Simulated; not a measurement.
# Polarisability and absorbance of two-dimensional LaYCl2 (model structure)

A sheet has no bulk dielectric constant, so the results for LaYCl2 (model structure) are given per area. The cell was made here by substitution or stacking, whether or not such a phase is known.

Calculated with an electronic-structure code; DFT, PBE, plane-wave PAW, default files, scalar-relativistic, independent-particle optical response without local fields.

## (1) Set-up

The cell holds 4 atoms: 1 La, 1 Y and 2 Cl. Cell: a = 3.851 Å, b = 3.851 Å, c = 36.420 Å, α = 90.0°, β = 90.0°, γ = 60.0°. The Y of the upper face replaced by La in a single layer of YCl. Vacuum lies along c. The height across the vacuum is the one that the program set for its solve, not the one typed.

## (2) Relaxation

The structure was built or cut out here, so it is relaxed before any spectrum is computed.

This step: DFT, PBE, plane-wave PAW, default files, scalar-relativistic, relaxation.

Contents of input.yaml:

```yaml
crystal:
  lattice:
    - [3.85060512, 0.0, 0.0]
    - [1.92530256, 3.33472185, 0.0]
    - [0.0, 0.0, 22.149085]
  atoms:
    - { symbol: La, position: [0.33333333, 0.33333333, 0.56397192] }
    - { symbol: "Y", position: [0.66666667, 0.66666667, 0.43602808] }
    - { symbol: Cl, position: [0.0, 0.0, 0.35755208] }
    - { symbol: Cl, position: [0.0, 0.0, 0.64244792] }
  periodic: [true, true, false]
kpoints:
  mp_grid: { grid: [8, 8, 1] }
scf:
  occupations: { method: fermi_dirac, width: 0.05 }
hamiltonian:
  xc: pbe
  pseudopotentials: { kind: paw }
output:
  forces: true
  stress: true
relax:
  f_tol: 0.02
  max_steps: 50
  cell: {}
```

The run is started by

```
$ dft run input.yaml --threads 4 --pin off --max-ram 8192MiB --backend cpu --events-out ev --progress --plain --runs-dir out
```

Numbers of over 12 decimals in the logs are rounded to 6 here.

Output:

```text
Warning: crystal.periodic: the lattice vector that does not repeat stood 0.000° off the slab's normal, 22.149 Å along it as the deck builds it. The run solves the slab on a vector along the normal, 36.420 Å long, with every atom where it was (on the deck's vector they left 15.84 Å outside them, and the widest stretch free of ions among them is 2.83 Å). A fractional position that the run reports is one of the run's ce [...]
crystal.periodic: the lattice vector that does not repeat stood 0.000° off the slab's normal, 22.149 Å along it as the deck builds it. The run solves the slab on a vector along the normal, 36.420 Å long, with every atom where it was (on the deck's vector they left 15.84 Å outside them, and the widest stretch free of ions among them is 2.83 Å). A fractional position that the run reports is one of the run's cell, which [...]
Engine: dft, aarch64-unknown-linux-gnu
Pseudopotentials: kind: paw
Pseudopotential: La, paw, valence charge 11, recommended cutoff 420 eV (normal), La.paw
Pseudopotential: Y, paw, valence charge 11, recommended cutoff 420 eV (normal), Y.paw
Pseudopotential: Cl, paw, valence charge 7, recommended cutoff 420 eV (normal), Cl.paw
Functional definition: PBE
  parameter kappa = 0.804
  parameter beta = 0.066725
  exchange = pbe_x(kappa = kappa, mu = beta*pi^2/3)
  correlation = pbe_c(beta = beta)
Crystal: 4 atoms, lattice volume = 467.663 Å³
Basis set: ecut = 420 eV, 9133 PW (Γ), exchange–correlation on 54×54×500 points (8 copies of the dense FFT grid, shifted against one another)
Bands: 22, of which v1, the nominal top of the filled ones, is band 18 counted from 1 (17 counted from 0)
Symmetry: 6 space group operations
Space group: P3m1 (ITA 156), of the structure as read, at distance tolerance 7.8e-5 Å
k-points: 10 of 64 (time reversal used)
Non-local potential: La, projectors of the file, l = 0: 3, l = 1: 2, l = 2: 2, l = 3: 3
Non-local potential: Y, projectors of the file, l = 0: 3, l = 1: 2, l = 2: 2, l = 3: 1
Non-local potential: Cl, projectors of the file, l = 0: 2, l = 1: 2, l = 2: 2
PAW form: soft (Blöchl's): semilocal exchange-correlation on the pseudo side does not see the compensation charge
PAW one-centre angular grid: La, 590 points (default); XC on 64 Gauss nodes
PAW one-centre angular grid: Y, 590 points (default); XC on 64 Gauss nodes
PAW one-centre angular grid: Cl, 110 points (default); XC on 64 Gauss nodes
Initial density: superposition of atomic densities (neutral atoms: chi_scale 0, normalization atom), corrected by the library's trained network
Initial wavefunctions: pseudopotential atomic-orbital guess
Functional: x = pbe(κ = 0.804, μ = 0.219515), c = pbe(β = 0.066725)
SCF iter   1: F=—  HF=-12263.375260 eV  |F-HF|=—  |Δ(HF+E_count)|=         —  Δρ=2.21e-3  dr2=8.07e-2  ethr=1.77e-3  ⟨swp⟩=10.1  Hψ=1441  notcnv=0
preconditioner: auto → LDOS  [metal: Δε(μ)=0.063 eV  Ē_g=5.045 eV  σ=0.050 eV  W_gap=0.30  n_scr=20 (ndim 8)  ℏωp=6.9 eV  f_vac=0.732  D(μ)=7.05/eV (n_scr^D=18)  β→1.0]
SCF iter   2: F=—  HF=-12263.380114 eV  |F-HF|=—  |Δ(HF+E_count)|=   4.85e-3  Δρ=1.57e-3  dr2=5.38e-2  ethr=2.24e-4  ⟨swp⟩=4.7  Hψ=528  notcnv=0
SCF iter   3: F=—  HF=-12263.376629 eV  |F-HF|=—  |Δ(HF+E_count)|=   3.48e-3  Δρ=5.18e-4  dr2=6.89e-3  ethr=1.50e-4  ⟨swp⟩=2.6  Hψ=355  notcnv=0
SCF iter   4: F=—  HF=-12263.376528 eV  |F-HF|=—  |Δ(HF+E_count)|=   1.01e-4  Δρ=1.81e-4  dr2=4.94e-4  ethr=1.91e-5  ⟨swp⟩=2.0  Hψ=324  notcnv=0
SCF iter   5: F=—  HF=-12263.376601 eV  |F-HF|=—  |Δ(HF+E_count)|=   7.29e-5  Δρ=8.13e-5  dr2=1.49e-4  ethr=1.37e-6  ⟨swp⟩=3.4  Hψ=487  notcnv=0
SCF iter   6: F=—  HF=-12263.376606 eV  |F-HF|=—  |Δ(HF+E_count)|=   5.06e-6  Δρ=2.42e-5  dr2=7.25e-6  ethr=4.14e-7  ⟨swp⟩=2.3  Hψ=316  notcnv=0
SCF iter   7: F=—  HF=-12263.376587 eV  |F-HF|=—  |Δ(HF+E_count)|=   1.89e-5  Δρ=1.09e-5  dr2=5.32e-6  ethr=2.01e-8  ⟨swp⟩=3.0  Hψ=410  notcnv=0
SCF iter   8: F=—  HF=-12263.376588 eV  |F-HF|=—  |Δ(HF+E_count)|=   7.29e-7  Δρ=4.34e-6  dr2=8.79e-7  ethr=1.48e-8  ⟨swp⟩=1.3  Hψ=234  notcnv=0
SCF iter   9: F=-12263.376588 eV  HF=-12263.376588 eV  |F-HF|=2.62e-8  |Δ(HF+E_count)|=   2.26e-7  Δρ=1.93e-6  dr2=4.28e-8  ethr=2.78e-10  ⟨swp⟩=5.9  Hψ=1245  notcnv=0
SCF 1 converged in 9 iterations: F = -12263.376588 eV  dr2 = 4.28e-8
  greatest PAW one-centre occupation: 0.993 electrons in one spin orbital (limit 2), on the Y atom at site 1 (counted from 0), in its partial waves of l = 0
relax step   1: F+E_penalty+E_count = -12263.37658813 eV  Δ(F+E_penalty+E_count) = +0.000e0 eV  max|allowed force component| = 8.889e-1 eV/Å  Δτ_max = 0.0000 Å  P = +1.660 N/m  Ω = 467.663 Å³  fix = [c, alpha, beta]  reactions: c +0.000 N/m  (9 SCF iters, dr2 threshold 1.00e-7 eV, accepted)
Crystal: 4 atoms, lattice volume = 473.188 Å³
Basis set: ecut = 420 eV, 9349 PW (Γ), exchange–correlation on 54×54×500 points (8 copies of the dense FFT grid, shifted against one another)
Initial density: handed on by an earlier stage of this run
Initial wavefunctions: those handed on with the density
iter 1 solved again at ethr=8.04e-4 eV; its pass at ethr=3.10e-3 eV (dr2=2.89e-1 eV) is discarded
SCF iter   1: F=—  HF=-12263.523939 eV  |F-HF|=—  |Δ(HF+E_count)|=         —  Δρ=3.90e-3  dr2=2.88e-1  ethr=8.04e-4  ⟨swp⟩=2.6  Hψ=2378  notcnv=0
preconditioner: auto → LDOS  [metal: Δε(μ)=0.048 eV  Ē_g=5.028 eV  σ=0.050 eV  W_gap=0.23  n_scr=20 (ndim 8)  ℏωp=6.8 eV  f_vac=0.723  D(μ)=5.62/eV (n_scr^D=16)  β→1.0]
SCF iter   2: F=—  HF=-12263.485851 eV  |F-HF|=—  |Δ(HF+E_count)|=   3.81e-2  Δρ=2.84e-3  dr2=9.35e-2  ethr=7.99e-4  ⟨swp⟩=5.2  Hψ=449  notcnv=0  defer=1
SCF iter   3: F=—  HF=-12263.475279 eV  |F-HF|=—  |Δ(HF+E_count)|=   1.06e-2  Δρ=1.30e-3  dr2=4.86e-2  ethr=2.60e-4  ⟨swp⟩=4.8  Hψ=516  notcnv=0  defer=2
SCF iter   4: F=—  HF=-12263.473668 eV  |F-HF|=—  |Δ(HF+E_count)|=   1.61e-3  Δρ=8.90e-4  dr2=2.28e-2  ethr=1.35e-4  ⟨swp⟩=1.8  Hψ=258  notcnv=0
SCF iter   5: F=—  HF=-12263.472619 eV  |F-HF|=—  |Δ(HF+E_count)|=   1.05e-3  Δρ=3.53e-4  dr2=5.52e-3  ethr=6.34e-5  ⟨swp⟩=2.6  Hψ=330  notcnv=0
SCF iter   6: F=—  HF=-12263.472671 eV  |F-HF|=—  |Δ(HF+E_count)|=   5.28e-5  Δρ=1.54e-4  dr2=7.14e-4  ethr=1.53e-5  ⟨swp⟩=1.6  Hψ=260  notcnv=0
SCF iter   7: F=—  HF=-12263.472675 eV  |F-HF|=—  |Δ(HF+E_count)|=   3.69e-6  Δρ=6.32e-5  dr2=8.99e-5  ethr=1.98e-6  ⟨swp⟩=2.4  Hψ=363  notcnv=0
SCF iter   8: F=—  HF=-12263.472684 eV  |F-HF|=—  |Δ(HF+E_count)|=   8.98e-6  Δρ=2.11e-5  dr2=5.20e-6  ethr=2.50e-7  ⟨swp⟩=2.5  Hψ=358  notcnv=0
SCF iter   9: F=-12263.472685 eV  HF=-12263.472685 eV  |F-HF|=4.35e-7  |Δ(HF+E_count)|=   9.92e-7  Δρ=7.03e-6  dr2=2.68e-7  ethr=1.11e-9  ⟨swp⟩=5.5  Hψ=1335  notcnv=0
SCF 2 converged in 9 iterations: F = -12263.472685 eV  dr2 = 2.68e-7
relax step   2: F+E_penalty+E_count = -12263.47268546 eV  Δ(F+E_penalty+E_count) = -9.610e-2 eV  max|allowed force component| = 3.867e-1 eV/Å  Δτ_max = 0.1942 Å  P = +0.075 N/m  Ω = 473.188 Å³  energy of the carried Pulay correction = -2.611e-5 eV  fix = [c, alpha, beta]  reactions: c +0.000 N/m  (9 SCF iters, dr2 threshold 4.00e-7 eV, accepted)
Crystal: 4 atoms, lattice volume = 471.006 Å³
Basis set: ecut = 420 eV, 9253 PW (Γ), exchange–correlation on 54×54×500 points (8 copies of the dense FFT grid, shifted against one another)
iter 1 solved again at ethr=7.10e-5 eV; its pass at ethr=3.10e-3 eV (dr2=2.55e-2 eV) is discarded
SCF iter   1: F=—  HF=-12263.487814 eV  |F-HF|=—  |Δ(HF+E_count)|=         —  Δρ=9.21e-4  dr2=2.44e-2  ethr=7.10e-5  ⟨swp⟩=2.4  Hψ=1939  notcnv=0
preconditioner: auto → LDOS  [metal: Δε(μ)=0.019 eV  Ē_g=4.827 eV  σ=0.050 eV  W_gap=0.09  n_scr=20 (ndim 8)  ℏωp=6.8 eV  f_vac=0.724  D(μ)=6.62/eV (n_scr^D=18)  β→1.0]
SCF iter   2: F=—  HF=-12263.485501 eV  |F-HF|=—  |Δ(HF+E_count)|=   2.31e-3  Δρ=8.33e-4  dr2=1.52e-2  ethr=6.77e-5  ⟨swp⟩=3.3  Hψ=433  notcnv=0
SCF iter   3: F=—  HF=-12263.484917 eV  |F-HF|=—  |Δ(HF+E_count)|=   5.84e-4  Δρ=3.31e-4  dr2=3.06e-3  ethr=4.21e-5  ⟨swp⟩=2.5  Hψ=337  notcnv=0
SCF iter   4: F=—  HF=-12263.484785 eV  |F-HF|=—  |Δ(HF+E_count)|=   1.32e-4  Δρ=2.18e-4  dr2=1.78e-3  ethr=8.50e-6  ⟨swp⟩=2.2  Hψ=361  notcnv=0
SCF iter   5: F=—  HF=-12263.484759 eV  |F-HF|=—  |Δ(HF+E_count)|=   2.61e-5  Δρ=1.27e-4  dr2=5.10e-4  ethr=4.94e-6  ⟨swp⟩=1.0  Hψ=220  notcnv=0
SCF iter   6: F=—  HF=-12263.484785 eV  |F-HF|=—  |Δ(HF+E_count)|=   2.59e-5  Δρ=5.18e-5  dr2=7.01e-5  ethr=1.42e-6  ⟨swp⟩=2.0  Hψ=303  notcnv=0
SCF iter   7: F=—  HF=-12263.484776 eV  |F-HF|=—  |Δ(HF+E_count)|=   9.02e-6  Δρ=2.51e-5  dr2=1.75e-5  ethr=1.95e-7  ⟨swp⟩=2.4  Hψ=364  notcnv=0
SCF iter   8: F=—  HF=-12263.484775 eV  |F-HF|=—  |Δ(HF+E_count)|=   6.97e-7  Δρ=1.13e-5  dr2=1.60e-6  ethr=4.85e-8  ⟨swp⟩=2.8  Hψ=439  notcnv=0
SCF iter   9: F=-12263.484776 eV  HF=-12263.484776 eV  |F-HF|=9.59e-8  |Δ(HF+E_count)|=   2.42e-7  Δρ=3.94e-6  dr2=1.65e-7  ethr=1.11e-9  ⟨swp⟩=4.9  Hψ=1218  notcnv=0
SCF 3 converged in 9 iterations: F = -12263.484776 eV  dr2 = 1.65e-7
relax step   3: F+E_penalty+E_count = -12263.48477566 eV  Δ(F+E_penalty+E_count) = -1.209e-2 eV  max|allowed force component| = 9.659e-2 eV/Å  Δτ_max = 0.0283 Å  P = +0.121 N/m  Ω = 471.006 Å³  energy of the carried Pulay correction = -1.584e-5 eV  fix = [c, alpha, beta]  reactions: c +0.000 N/m  (9 SCF iters, dr2 threshold 4.00e-7 eV, accepted)
[...]
relax step   4: F+E_penalty+E_count = -12263.48553721 eV  Δ(F+E_penalty+E_count) = -7.615e-4 eV  max|allowed force component| = 4.736e-3 eV/Å  Δτ_max = 0.0099 Å  P = +0.053 N/m  Ω = 470.346 Å³  energy of the carried Pulay correction = -1.272e-5 eV  fix = [c, alpha, beta]  reactions: c +0.000 N/m  (8 SCF iters, dr2 threshold 4.00e-7 eV, accepted)
[...]
relax step   5: F+E_penalty+E_count = -12263.48556633 eV  Δ(F+E_penalty+E_count) = -2.912e-5 eV  max|allowed force component| = 1.607e-3 eV/Å  Δτ_max = 0.0010 Å  P = +0.023 N/m  Ω = 470.818 Å³  energy of the carried Pulay correction = -1.495e-5 eV  fix = [c, alpha, beta]  reactions: c +0.000 N/m  (8 SCF iters, dr2 threshold 2.65e-9 eV, accepted)
Initial wavefunctions: pseudopotential atomic-orbital guess (no wavefunctions were taken with the density)
iter 1 solved again at ethr=9.68e-7 eV; its pass at ethr=3.10e-3 eV (dr2=3.48e-4 eV) is discarded
SCF iter   1: F=—  HF=-12263.485547 eV  |F-HF|=—  |Δ(HF+E_count)|=         —  Δρ=4.32e-6  dr2=1.20e-7  ethr=9.68e-7  ⟨swp⟩=6.2  Hψ=2332  notcnv=0
eigensolver tolerance schedule: the retry pair's looser diagonalisation over-reported the residual by 2903.26 of it (diagonalisation noise at 9.69 of the residual, at the tolerance the schedule requests for it); recorded, not acted on — ethr = c·dr2/N_el stays at c = 1.0e-1
preconditioner: auto → LDOS  [metal: Δε(μ)=0.051 eV  Ē_g=4.766 eV  σ=0.050 eV  W_gap=0.23  n_scr=20 (ndim 8)  ℏωp=6.8 eV  f_vac=0.723  D(μ)=6.49/eV (n_scr^D=18)  β→1.0]
SCF iter   2: F=—  HF=-12263.485580 eV  |F-HF|=—  |Δ(HF+E_count)|=   3.25e-5  Δρ=2.61e-6  dr2=2.51e-7  ethr=3.33e-10  ⟨swp⟩=5.8  Hψ=824  notcnv=0
SCF iter   3: F=—  HF=-12263.485580 eV  |F-HF|=—  |Δ(HF+E_count)|=   1.08e-8  Δρ=9.13e-7  dr2=1.98e-8  ethr=3.33e-10  ⟨swp⟩=1.6  Hψ=235  notcnv=0
SCF iter   4: F=—  HF=-12263.485580 eV  |F-HF|=—  |Δ(HF+E_count)|=   6.61e-9  Δρ=4.88e-7  dr2=1.74e-8  ethr=5.50e-11  ⟨swp⟩=2.5  Hψ=324  notcnv=0
SCF iter   5: F=—  HF=-12263.485580 eV  |F-HF|=—  |Δ(HF+E_count)|=   6.13e-9  Δρ=4.05e-7  dr2=8.44e-9  ethr=4.84e-11  ⟨swp⟩=1.3  Hψ=223  notcnv=0
SCF iter   6: F=—  HF=-12263.485580 eV  |F-HF|=—  |Δ(HF+E_count)|=   2.80e-8  Δρ=2.29e-7  dr2=1.85e-9  ethr=2.34e-11  ⟨swp⟩=1.5  Hψ=230  notcnv=0
SCF iter   7: F=—  HF=-12263.485580 eV  |F-HF|=—  |Δ(HF+E_count)|=   3.81e-8  Δρ=4.65e-8  dr2=2.53e-11  ethr=5.13e-12  ⟨swp⟩=2.7  Hψ=368  notcnv=0
SCF iter   8: F=-12263.485580 eV  HF=-12263.485580 eV  |F-HF|=1.91e-9  |Δ(HF+E_count)|=   6.29e-9  Δρ=3.22e-8  dr2=1.46e-11  ethr=1.00e-12  ⟨swp⟩=11.7  Hψ=1641  notcnv=0
SCF 6 converged in 8 iterations: F = -12263.485580 eV  dr2 = 1.46e-11
relax step   6: F+E_penalty+E_count = -12263.48557987 eV  Δ(F+E_penalty+E_count) = -1.354e-5 eV  max|allowed force component| = 1.608e-3 eV/Å  Δτ_max = 0.0000 Å  P = +0.023 N/m  Ω = 470.818 Å³  fix = [c, alpha, beta]  reactions: c +0.000 N/m  stress off target by 2.31e-2 N/m on what of the cell is left free  SCF on the basis re-selected at this cell (its energy is not comparable with the rows above)  (8 SCF iters)
basis re-selected at this cell: Δ(F+E_penalty+E_count) = -1.354e-5 eV, ΔP = -0.000 N/m vs the last step (what re-selecting the basis moved, of the pressure what is left beyond the Pulay correction that the steps carried, after the strain that the cell walked since its last selection, with what the two solves' SCF thresholds leave and, on support functions, any second-order correction that the steps lacked; it is no m [...]
SCF converged after 8 iterations
Free energy (F): -12263.485580 eV
Harris-Foulkes:  -12263.485580 eV  (|F-HF|=1.91e-9)
Internal energy: -12263.432394 eV  (E = F + TS)
E sigma→0 (E₀):  -12263.458987 eV
Entropy (-TS):   -0.053186 eV (-13.297 meV/atom)
Fermi energy:    -4.658166 eV
--- Per-component energies (eV) ---
  E_band       = -682.725740
  E_kinetic    = 817.200093
  E_local      = -58647.495064  (includes V_loc(G=0)·N_el)
  E_nonlocal   = 201.977470
  E_hartree    = 28822.609052
  E_xc         = -525.931266
  E_vxc        = -589.259186  (∫ρ·V_xc dr)
  E_paw        = -9560.164576  (= ΣΔE_a)
  E_vpaw       = -110.367568  (= ΣTr[D̂ρ^β])
  E_aug_tail   = 0.000184  (compensation charges beyond the density's cutoff)
  E_ewald      = 26628.371713
  E_smearing   = -0.053186  (= −TS)
  E_closure    = 0.000000  (closes the sum)
  Σ components = -12263.485580   (vs F -12263.485580, Δ=0.00e0)
--- Forces (eV/Å), atoms counted from 1 ---
  atom   1  La    -0.00000000     0.00000000    -0.00020186
  atom   2  Y      0.00000000    -0.00000000     0.00141671
  atom   3  Cl     0.00000000    -0.00000000    -0.00160794
  atom   4  Cl    -0.00000000     0.00000000     0.00039239
  max |Σ_I F_I| component: 6.97e-7 eV/Å
--- 2D stress c σ (N/m, compression-positive) ---
        0.023080       0.000000      -0.000000
       -0.000000       0.023080       0.000000
       -0.000000       0.000000       0.000000
  P = ½ c Tr σ = 0.0231 N/m
--- Relaxed structure (5 steps of the walk, 5 accepted, 1 SCFs on fresh bases) ---
  F+E_penalty+E_count = -12263.48557987 eV   max|allowed force component| = 1.608e-3 eV/Å   (the final SCF, on the basis selected at the relaxed cell)
  cell:  # Å, volume = 470.8181 Å³
    - [3.863573, 0, 0]
    - [1.931786, 3.345952, 0]
    - [0, 0, 36.420364]
  atoms:
    - { symbol: La, position: [0.333333, 0.333333, 0.344279] }
    - { symbol: Y, position: [0.666667, 0.666667, 0.261514] }
    - { symbol: Cl, position: [-3.000475996197973e-18, 0, 0.214588] }
    - { symbol: Cl, position: [5.475870959477886e-18, 0, 0.395920] }
```

Run time: 16 s. Hardware: 4 threads of Arm Neoverse V2, shared host; peak memory 0.73 GiB; 62 s of CPU time.

With the open boundary the program solves in a cell lengthened to 36.4 Å along the normal; volumes below are of that cell.

Step by step:

| step | energy less that of the first step (eV) | largest force component (eV/Å) | volume (Å³) |
| --- | --- | --- | --- |
| 1 | 0.0000 | 0.8889 | 467.66 |
| 2 | -0.0961 | 0.3867 | 473.19 |
| 3 | -0.1082 | 0.0966 | 471.01 |
| 4 | -0.1089 | 0.0047 | 470.35 |
| 5 | -0.1090 | 0.0016 | 470.82 |
| 6* | -0.1090 | 0.0016 | 470.82 |

Relaxation steps marked * repeat the geometry before them on a plane-wave basis chosen anew for their cell, so energy and pressure can jump there.

Forces are held to the 6 operations that the run works with; a distortion that breaks them can't arise in this run.

```csv
cell as run,before,after,change
a (Å),3.851,3.864,+0.3 %
b (Å),3.851,3.864,+0.3 %
```

The atoms that moved most (Å, along periodic axes as changes of fractional coordinates times the final cell, across vacuum about the mean position):

| atom | dx | dy | dz | length |
| --- | --- | --- | --- | --- |
| Cl4 | 0.000 | 0.000 | 0.190 | 0.190 |
| Y2 | 0.000 | 0.000 | -0.133 | 0.133 |
| Cl3 | 0.000 | 0.000 | -0.104 | 0.104 |
| La1 | 0.000 | 0.000 | 0.047 | 0.047 |

The relaxation ends with a largest force component of 0.0016 eV/Å.

[end of part 1 of 2]

[Logs are printed without paths, hosts, clocks, repeated set-up lines and the standing remarks that a program may print on its own settings, such as how far it seeks lower states.]

[Hosts, paths, dates, database ids (printed as entryN), source tags and the programs' standing remarks are cut or masked in the printed files.]
